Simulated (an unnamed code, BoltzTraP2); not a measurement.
## TlCl: band edges, effective masses and transport

Wanted: the gap, valleys, effective masses and constant-relaxation-time transport of TlCl.

Main program and level: unnamed code; DFT LDA, scalar-relativistic, plane waves, PAW.

This is a report of a sequence of runs, with most program output left out.

## Step 1: Set-up

The structure is orthorhombic, space group Cmcm (No. 63). Conventional cell: a = 4.271 Å, b = 12.222 Å, c = 4.717 Å, α = 90.00°, β = 90.00°, γ = 90.00°. Nearest to Tl lie 5 Cl at 2.97 to 3.20 Å. Nearest to Cl lie 5 Tl at 2.97 to 3.20 Å. Farther neighbours and most contacts between anions are not listed.

Structure file:

```cif
data_structure
_symmetry_space_group_name_H-M 'Cmcm'
_symmetry_Int_Tables_number 63
_cell_length_a 4.2714
_cell_length_b 12.2220
_cell_length_c 4.7171
_cell_angle_alpha 90.000
_cell_angle_beta 90.000
_cell_angle_gamma 90.000
_cell_volume 246.25
loop_
_atom_site_label
_atom_site_type_symbol
_atom_site_symmetry_multiplicity
_atom_site_Wyckoff_symbol
_atom_site_fract_x
_atom_site_fract_y
_atom_site_fract_z
_atom_site_occupancy
Tl1 Tl 4 c 0.00000 0.61315 0.75000 1
Cl1 Cl 4 c 0.50000 0.64350 0.25000 1
```

## Step 2: A first look on a coarse mesh

A coarse mesh with broad smearing shows cheaply whether there is a gap and how far the cell is from rest. The later settings follow from it.

input.yaml

```yaml
crystal:
  lattice:
    - [2.135688, -6.111017, 0.0]
    - [2.135688, 6.111017, 0.0]
    - [0.0, 0.0, 4.717069]
  atoms:
    - { symbol: Tl, position: [0.386855, 0.613145, 0.75] }
    - { symbol: Tl, position: [0.613145, 0.386855, 0.25] }
    - { symbol: Cl, position: [0.856504, 0.143496, 0.25] }
    - { symbol: Cl, position: [0.143496, 0.856504, 0.75] }
kpoints:
  mp_grid: { grid: [4, 4, 4] }
hamiltonian:
  xc: lda
scf:
  occupations: { method: gaussian, width: 0.1 }
output:
  forces: true
  stress: true
  eigenvalues: true
```

Command:

```
dft run input.yaml --threads 2 --pin off --max-ram 5120MiB --backend cpu --events-out ev --progress --plain --runs-dir out
```

Run time: 0.87 s. Hardware: 2 threads of Intel Xeon Platinum 8559C (Emerald Rapids), shared host; peak memory 0.42 GiB; 1.6 s of CPU time.

A gap read on the k-mesh alone can miss the band edges.

Numbers from this step:

```yaml
free_energy: -24384.7577 eV
pressure: -2.830 GPa
energy_per_atom: -6096.1894 eV
volume_per_atom: 30.78 Å³
vbm_k: -0.5, -0.5, -0.5
cbm_k: 0.25, 0.25, 0
gap_on_the_ground_state_mesh: 2.520 eV
direct_gap_on_the_ground_state_mesh: 2.587 eV
```

Force by atom:

| atom | x (eV/Å) | y (eV/Å) | z (eV/Å) | size |
| --- | --- | --- | --- | --- |
| Tl1 | 0.000 | 0.134 | 0.000 | 0.134 |
| Tl2 | 0.000 | -0.134 | 0.000 | 0.134 |
| Cl3 | 0.000 | 0.035 | 0.000 | 0.035 |
| Cl4 | 0.000 | -0.035 | 0.000 | 0.035 |

The cell starts stretched (-2.8 GPa), and the mesh shows a gap of 2.52 eV.

## Step 3: Relaxation, k-mesh 6×6×6

Gaps and masses hang on the geometry, which is therefore relaxed at this level first.

input.yaml, the sections that differ from step 2:

```yaml
kpoints:
  mp_grid: { grid: [6, 6, 6] }
scf:
  occupations: { method: gaussian, width: 0.02 }
output:
  forces: true
  stress: true
  eigenvalues: true
  write_density: true
  write_potential: true
  elf: true
  volumetric_format: npy
relax:
  adjacent_minimum: "off"
  f_tol: 0.005
  max_steps: 80
  cell: { stress_tol: 0.05 }
# crystal, hamiltonian: as in step 2
```

Wall time 14 s (2 threads); peak memory 0.51 GiB; 28 s of CPU time.

Relaxation path:

```
step  energy less that of the first step (eV)  largest force component (eV/Å)  pressure (GPa)  volume (Å³)
   1                                   0.0000                          0.1367           -2.83       123.13
   2                                  -0.1249                          0.0755           -0.83       112.72
   3                                  -0.1395                          0.0161            0.47       106.83
   4                                  -0.1418                          0.0067           -0.05       108.70
   5                                  -0.1419                          0.0006           -0.01       108.47
   6                                  -0.1420                          0.0007            0.01       108.40
  7*                                  -0.1406                          0.0007            0.00       108.40
```

Relaxation steps marked * repeat the geometry before them on a plane-wave basis chosen anew for their cell, so energy and pressure can jump there.

Forces are held to the 8 operations that the run works with; a distortion that breaks them can't arise in this run.

```
conventional cell, symmetrised  before   after   change
                         a (Å)   4.271   4.104   -3.9 %
                         b (Å)  12.222  11.592   -5.2 %
                         c (Å)   4.717   4.557   -3.4 %
              volume (Å³/atom)   30.78   27.10  -12.0 %
```

The atoms that moved most (Å, as changes of fractional coordinates times the final cell):

| atom | dx | dy | dz | length |
| --- | --- | --- | --- | --- |
| Tl1 | 0.000 | -0.050 | 0.000 | 0.050 |
| Tl2 | 0.000 | 0.050 | 0.000 | 0.050 |
| Cl3 | 0.000 | -0.025 | 0.000 | 0.025 |
| Cl4 | 0.000 | 0.025 | 0.000 | 0.025 |

The relaxed structure:

```cif
data_structure
_symmetry_space_group_name_H-M 'P 1'
_symmetry_Int_Tables_number 1
_cell_length_a 6.1486
_cell_length_b 6.1486
_cell_length_c 4.5570
_cell_angle_alpha 90.000
_cell_angle_beta 90.000
_cell_angle_gamma 141.009
_cell_volume 108.40
loop_
_atom_site_label
_atom_site_type_symbol
_atom_site_fract_x
_atom_site_fract_y
_atom_site_fract_z
_atom_site_occupancy
Tl1 Tl 0.39119 0.60881 0.75000 1
Tl2 Tl 0.60881 0.39119 0.25000 1
Cl3 Cl 0.85868 0.14132 0.25000 1
Cl4 Cl 0.14132 0.85868 0.75000 1
```

This step gave:

| Property | Result |
| --- | --- |
| free energy | -24384.8983 eV |
| pressure | 0.002742 GPa |
| energy per atom | -6096.2246 eV |
| volume per atom | 27.10 Å³ |
| VBM k | -0.5, -0.5, 0.3333 |
| CBM k | -0.5, -0.5, 0.3333 |
| gap on the ground-state mesh | 2.071 eV |
| direct gap on the ground-state mesh | 2.071 eV |

Valence density in the bc plane of the conventional cell at fractional x = 0.000, with atoms of Tl and Cl within 0.2 Å of it. It is the smooth field of the valence electrons, not physical close to the nuclei.

Ten steps, logarithmic in the rise over the least value, from '0' (0.0 e/Å³) to '9' (7.7 e/Å³), each cell a mean:
```
001111100001221112456532123455321
000000000000000124688753235666531
000000000000000125799864246636642
000000000000000124799863235656641
000111000000111123577652224666431
001222210012232112344421112344310
013455421134565321122110001111100
124666642246887531000000000000000
135645653358998631000000000000000
125656643357998631000000000000000
024566532236776421111100000011000
012344321123444211223210011222110
```
Columns run along b (11.6 Å), rows up along c (4.6 Å), edges of the conventional cell, whose origin can differ from the input's. Atoms in or near the plane, at fractional coordinates: Tl at (0.61, 0.75), Tl at (0.39, 0.25), Cl at (0.14, 0.25), Cl at (0.86, 0.75).

Electrostatic potential energy in the bc plane of the conventional cell at fractional x = 0.000, with atoms of Tl and Cl within 0.2 Å of it. With pseudopotentials it is smooth inside the atoms' cores, unlike the true potential.

Ten even steps from '0' (-40 eV) to '9' (11 eV), each cell a mean:
```
999999999999999998744579999767999
999999999999999997300048996202699
999999999999999996100027984000389
999999999999999996100037995000489
999999999999999998411268998434799
999999999999888999876789999888999
999867899986445899999999999999999
998311489962001589999999999999999
996100179850000389999999999999999
997100279850000489999999999999999
998633699974113689999999999999999
999988999998667899988899999999999
```
Columns run along b (11.6 Å; values clipped at the 3rd and 97th percentile), rows up along c (4.6 Å), edges of the conventional cell, whose origin can differ from the input's. Atoms in or near the plane, at fractional coordinates: Tl at (0.61, 0.75), Tl at (0.39, 0.25), Cl at (0.14, 0.25), Cl at (0.86, 0.75).

ELF in the bc plane of the conventional cell at fractional x = 0.000, with atoms of Tl and Cl within 0.2 Å of it. It is the smooth field of the valence electrons, not physical close to the nuclei.

Ten even steps from '0' (0.01) to '9' (0.85), each cell a mean:
```
001344310001222113444432148999862
000000000000000134421342269989984
100000000000000134300133279747995
000000000000000134310143279868995
000111100000111124433442169999973
013566530012333212444431037898741
047999962134444421122210012443200
269999983234213441000000000000000
389956994242001442000000000000000
279967994243002442000000000000000
159999983134334431111000001121000
026899851123444311233320024676420
```
Columns run along b (11.6 Å), rows up along c (4.6 Å), edges of the conventional cell, whose origin can differ from the input's. Atoms in or near the plane, at fractional coordinates: Tl at (0.61, 0.75), Tl at (0.39, 0.25), Cl at (0.14, 0.25), Cl at (0.86, 0.75).

## Step 4: Relaxing the structure, k-mesh 8×8×6

This relaxation starts from the cell in which the run before ended, with a plane-wave basis chosen for that cell.

input.yaml, the sections that differ from step 3:

```yaml
crystal:
  lattice:
    - [2.0520065927, -5.7960698111, 0.0]
    - [2.0520065927, 5.7960698111, 0.0]
    - [0.0, 0.0, 4.5570318623]
  atoms:
    - { symbol: Tl, position: [0.391191436, 0.608808564, 0.75] }
    - { symbol: Tl, position: [0.608808564, 0.391191436, 0.25] }
    - { symbol: Cl, position: [0.8586751374, 0.1413248626, 0.25] }
    - { symbol: Cl, position: [0.1413248626, 0.8586751374, 0.75] }
kpoints:
  mp_grid: { grid: [8, 8, 6] }
# hamiltonian, scf, output, relax: as in step 3
```

Run time: 6.1 s. Hardware: 2 threads; peak memory 0.54 GiB.

Little changed from the start: no atom moved by 0.005 Å and no cell edge by 0.1 %.

This step gave:

| Property | Result |
| --- | --- |
| free energy | -24384.8982 eV |
| pressure | 0.002781 GPa |

## Step 5: Tight relaxation

The runs that follow take small differences, which need a base closer to rest than an ordinary relaxation gives.

input.yaml, the sections that differ from step 4:

```yaml
scf:
  occupations: { method: fixed }
output:
  forces: true
  stress: true
  eigenvalues: true
relax:
  adjacent_minimum: "off"
  f_tol: 0.001
  max_steps: 60
  cell: { stress_tol: 0.01 }
# crystal, kpoints, hamiltonian: as in step 4
```

Run time: 15 s. Hardware: 2 threads; peak memory 0.53 GiB; 30 s of CPU time.

Step by step:

```csv
step,energy less that of the first step (eV),largest force component (eV/Å),pressure (GPa),volume (Å³)
1,0.0000,0.0005,0.00,108.40
2,0.0000,0.0006,0.00,108.40
3,0.0000,0.0009,0.00,108.38
4,0.0000,0.0037,0.01,108.34
5,0.0000,0.0003,0.00,108.37
6*,0.0000,0.0003,0.00,108.37
```

Relaxation steps marked * repeat the geometry before them on a plane-wave basis chosen anew for their cell, so energy and pressure can jump there. Relaxation step 4 was tried and not accepted.

The run keeps the 8 symmetry operations that it works with, so distortions that break them were not tested.

| conventional cell, symmetrised | before | after | change |
| --- | --- | --- | --- |
| a (Å) | 4.104 | 4.094 | -0.2 % |
| b (Å) | 11.592 | 11.586 | -0.0 % |
| c (Å) | 4.557 | 4.569 | +0.3 % |
| volume (Å³/atom) | 27.10 | 27.09 | -0.0 % |

The relaxed structure:

```xyz
4
Lattice="2.0472 -5.7932 0.0000 2.0472 5.7932 0.0000 0.0000 0.0000 4.5686" Properties=species:S:1:pos:R:3 pbc="T T T"
Tl    2.0472    1.2603    3.4265
Tl    2.0472   -1.2603    1.1422
Cl    2.0472   -4.1577    1.1422
Cl    2.0472    4.1577    3.4265
```

Numbers from this step:

```
free energy                         : -24384.8983 eV
pressure                            : 2.05e-4 GPa
volume per atom                     : 27.09 Å³
gap on the ground-state mesh        : 2.074 eV
direct gap on the ground-state mesh : 2.074 eV
```

The cell shrank by 0.0 % in volume.

## Step 6: Bands over the whole zone

A mesh of 14×14×12 points at fixed density shows where the extrema lie and feeds the interpolation.

input.yaml

```yaml
crystal:
  lattice:
    - [2.0471888316, -5.7932057041, 0.0]
    - [2.0471888316, 5.7932057041, 0.0]
    - [0.0, 0.0, 4.5686213873]
  atoms:
    - { symbol: Tl, position: [0.3912231973, 0.6087768027, 0.75] }
    - { symbol: Tl, position: [0.6087768027, 0.3912231973, 0.25] }
    - { symbol: Cl, position: [0.8588454495, 0.1411545505, 0.25] }
    - { symbol: Cl, position: [0.1411545505, 0.8588454495, 0.75] }
kpoints:
  mp_grid: { grid: [8, 8, 6] }
  band_path:
    path:
      - [[0.0, 0.0, 0.0], [-0.5, 0.5, 0.0], [-0.28121892, 0.71878108, 0.0]]
      - [[0.28121892, 0.28121892, 0.0], [0.0, 0.0, 0.0], [0.0, 0.0, 0.5], [0.28121892, 0.28121892, 0.5]]
      - [[-0.28121892, 0.71878108, 0.5], [-0.5, 0.5, 0.5], [-0.5, 0.5, 0.0]]
      - [[0.0, 0.0, 0.0], [0.0, 0.5, 0.0], [0.0, 0.5, 0.5], [0.0, 0.0, 0.5], [-0.5, 0.5, 0.5]]
    npoints: 8
hamiltonian:
  xc: lda
scf:
  occupations: { method: gaussian, width: 0.01 }
  n_extra_bands: 10
output:
  eigenvalues: true
  boltztrap: { nscf_kmesh: [14, 14, 12] }
checkpoint:
  read: start.run
  write: ck
  compress: false
  write_wavefunctions: false
  write_every: 100000
```

The job ended after 13 s (2 threads; peak memory 0.82 GiB).

Electronic bands along the path, in eV, zero at the Fermi level of the run; v1 is the highest filled band, c1 the lowest empty one:

| point | v4 | v3 | v2 | v1 | c1 | c2 | c3 | c4 |
| --- | --- | --- | --- | --- | --- | --- | --- | --- |
| Γ | -3.25 | -3.16 | -3.10 | -2.35 | 3.73 | 4.50 | 5.04 | 5.26 |
| halfway | -3.30 | -3.26 | -2.93 | -2.14 | 3.14 | 4.18 | 4.81 | 5.34 |
| Y | -3.56 | -2.86 | -2.10 | -1.94 | 2.20 | 3.91 | 4.22 | 5.53 |
| halfway | -3.32 | -2.89 | -1.84 | -1.70 | 2.33 | 3.16 | 3.63 | 4.14 |
| C0 | -3.00 | -2.82 | -1.71 | -1.16 | 1.46 | 2.02 | 2.37 | 3.14 |
| jump to Σ0 | -3.00 | -2.82 | -1.71 | -1.16 | 1.46 | 2.02 | 2.37 | 3.14 |
| halfway | -2.93 | -2.87 | -2.07 | -1.98 | 1.64 | 3.34 | 3.38 | 4.59 |
| Γ | -3.25 | -3.16 | -3.10 | -2.35 | 3.73 | 4.50 | 5.04 | 5.26 |
| halfway | -3.05 | -2.92 | -2.34 | -1.89 | 2.79 | 3.97 | 4.44 | 4.49 |
| Z | -2.78 | -2.78 | -1.35 | -1.35 | 2.37 | 2.37 | 4.16 | 4.16 |
| halfway | -3.43 | -3.43 | -2.49 | -2.49 | 3.36 | 3.36 | 4.07 | 4.07 |
| A0 | -3.49 | -3.49 | -2.51 | -2.51 | 2.79 | 2.79 | 4.39 | 4.39 |
| jump to E0 | -3.49 | -3.49 | -2.51 | -2.51 | 2.79 | 2.79 | 4.39 | 4.39 |
| halfway | -2.81 | -2.81 | -1.62 | -1.62 | 1.81 | 1.81 | 4.41 | 4.41 |
| T | -2.75 | -2.75 | -1.26 | -1.26 | 1.36 | 1.36 | 4.64 | 4.64 |
| halfway | -2.92 | -2.77 | -1.84 | -1.39 | 1.53 | 2.26 | 5.01 | 5.19 |
| Y | -3.56 | -2.86 | -2.10 | -1.94 | 2.20 | 3.91 | 4.22 | 5.53 |
| jump to Γ | -3.25 | -3.16 | -3.10 | -2.35 | 3.73 | 4.50 | 5.04 | 5.26 |
| halfway | -2.99 | -2.98 | -2.24 | -1.98 | 2.04 | 3.45 | 3.71 | 4.42 |
| S | -3.09 | -2.92 | -1.65 | -1.27 | 1.49 | 1.96 | 2.40 | 2.99 |
| halfway | -3.31 | -3.11 | -2.53 | -2.10 | 2.58 | 2.64 | 3.11 | 3.68 |
| R | -4.08 | -4.08 | -2.53 | -2.53 | 3.24 | 3.24 | 4.03 | 4.03 |
| halfway | -3.33 | -3.33 | -2.26 | -2.26 | 3.15 | 3.15 | 4.04 | 4.04 |
| Z | -2.78 | -2.78 | -1.35 | -1.35 | 2.37 | 2.37 | 4.16 | 4.16 |
| halfway | -2.81 | -2.81 | -1.33 | -1.33 | 1.95 | 1.95 | 4.39 | 4.39 |
| T | -2.75 | -2.75 | -1.26 | -1.26 | 1.36 | 1.36 | 4.64 | 4.64 |

On this path the gap is direct, 1.92 eV, with the valence top between T and Y and the conduction bottom between T and Y.

## Step 7: Search between mesh points

An extremum need not lie on a mesh point. Small steps around each candidate give slope and curvature, and a Newton step moves towards the true extremum.

input.yaml, the sections that differ from step 6:

```yaml
kpoints:
  mp_grid: { grid: [8, 8, 6] }
output:
  eigenvalues: true
  eigenstates:
    kpoints:
      - [0.214285714, 0.214285714, 0.0]
      - [0.232956453, 0.232956453, 0.0]
      - [0.161450614, 0.267120815, 0.0]
      - [0.214285714, 0.214285714, 0.041666667]
      - [0.190127862, 0.264847978, 0.0]
      - [0.264847978, 0.190127862, 0.0]
      - [0.22748792, 0.22748792, 0.029462783]
      - [0.22748792, 0.22748792, -0.029462783]
      [... 68 more points cut here ...]
# crystal, hamiltonian, scf, checkpoint: as in step 6
```

Wall time 4.6 s (2 threads); peak memory 0.53 GiB.

## Step 8: Search between mesh points

input.yaml, the sections that differ from step 7:

```yaml
output:
  eigenvalues: true
  eigenstates:
    kpoints:
      - [-0.5, -0.5, 0.375231804]
      - [-0.493776421, -0.493776421, 0.375231804]
      - [-0.5176117, -0.4823883, 0.375231804]
      - [-0.5, -0.5, 0.389120693]
      - [-0.508052617, -0.483145912, 0.375231804]
      - [-0.483145912, -0.508052617, 0.375231804]
      - [-0.495599265, -0.495599265, 0.385052732]
      - [-0.495599265, -0.495599265, 0.365410877]
      [... 49 more points cut here ...]
# crystal, kpoints, hamiltonian, scf, checkpoint: as in step 7
```

Elapsed: 4.1 s, on 2 threads; peak memory 0.53 GiB.

## Step 9: Curvature at the band edges

Central differences along 13 directions give the curvature at each extremum. Two step lengths are used, which the caption names.

input.yaml, the sections that differ from step 8:

```yaml
output:
  eigenvalues: true
  eigenstates:
    kpoints:
      - [0.216043459, 0.216043459, 0.0]
      - [0.218650021, 0.218650021, 0.0]
      - [0.208667321, 0.223419598, 0.0]
      - [0.216043459, 0.216043459, 0.005816949]
      - [0.212670859, 0.223102294, 0.0]
      - [0.223102294, 0.212670859, 0.0]
      - [0.217886577, 0.217886577, 0.004113204]
      - [0.217886577, 0.217886577, -0.004113204]
      [... 204 more points cut here ...]
# crystal, kpoints, hamiltonian, scf, checkpoint: as in step 8
```

Run time: 8.3 s. Hardware: 2 threads; peak memory 0.61 GiB.

This step gave:

* gap: 1.922 eV
* least direct gap at the extrema: 1.922 eV

Principal masses from central differences at 0.008 and 0.03 1/Å; none where several bands meet, where no mass tensor could be fitted or where the gap at the point is too small for a parabola. Band extrema:

```csv
band,point,k1,k2,k3,valleys in the zone,degeneracy,E - E_VBM (eV),direct gap there (eV),m1 (m_e),m2 (m_e),m3 (m_e),DOS mass of one valley (m_e),conductivity mass (m_e),non-parabolicity (1/eV)
conduction,Γ-SIGMA_0 0.77,0.216,0.216,0,2,1,1.936,2.372,0.267,0.309,0.321,0.298,0.297,-
conduction,"(-0.5,0.5,0.38)",-0.5,-0.5,0.3795,2,1,1.922,1.922,0.186,0.308,0.312,0.261,0.253,-
valence,"(-0.5,0.5,0.38)",-0.5,-0.5,0.3814,2,1,0,1.922,0.24,0.55,0.649,0.441,0.398,-
valence,Γ-SIGMA_0 0.98,0.2763,0.2763,0,2,1,-0.186,2.553,0.201,0.485,0.857,0.437,0.366,-
```

Cartesian directions of the cell. Directional masses, by row:

| band | point | branch from the edge | offset from the edge (eV) | m along 100 (m_e) | m along 010 (m_e) | m along 001 (m_e) | m along 110 (m_e) | m along 101 (m_e) | m along 011 (m_e) | m along 111 (m_e) |
| --- | --- | --- | --- | --- | --- | --- | --- | --- | --- | --- |
| conduction | Γ-SIGMA_0 0.77 | 1 | 0 | 0.267 | 0.309 | 0.321 | 0.287 | 0.292 | 0.315 | 0.297 |
| conduction | (-0.5,0.5,0.38) | 1 | 0 | 0.312 | 0.308 | 0.186 | 0.31 | 0.233 | 0.232 | 0.253 |
| valence | (-0.5,0.5,0.38) | 1 | 0 | 0.551 | 0.652 | 0.24 | 0.595 | 0.334 | 0.35 | 0.398 |
| valence | Γ-SIGMA_0 0.98 | 1 | 0 | 0.485 | 0.86 | 0.201 | 0.62 | 0.284 | 0.325 | 0.366 |

The refined gap is 1.922 eV, 152 meV under the value on the ground-state mesh, which misses an extremum. Spin–orbit coupling is left out, and with these heavy atoms it can move the edges and change the masses.

(Continued in part 2 of 2.)

[Launcher and loader lines and one remark on files are left out of these logs.]

[Logs are printed without paths, hosts, clocks, repeated set-up lines and the standing remarks that a program may print on its own settings, such as how far it seeks lower states.]

[Hosts, paths, dates, database ids (printed as entryN), source tags and the programs' standing remarks are cut or masked in the printed files.]
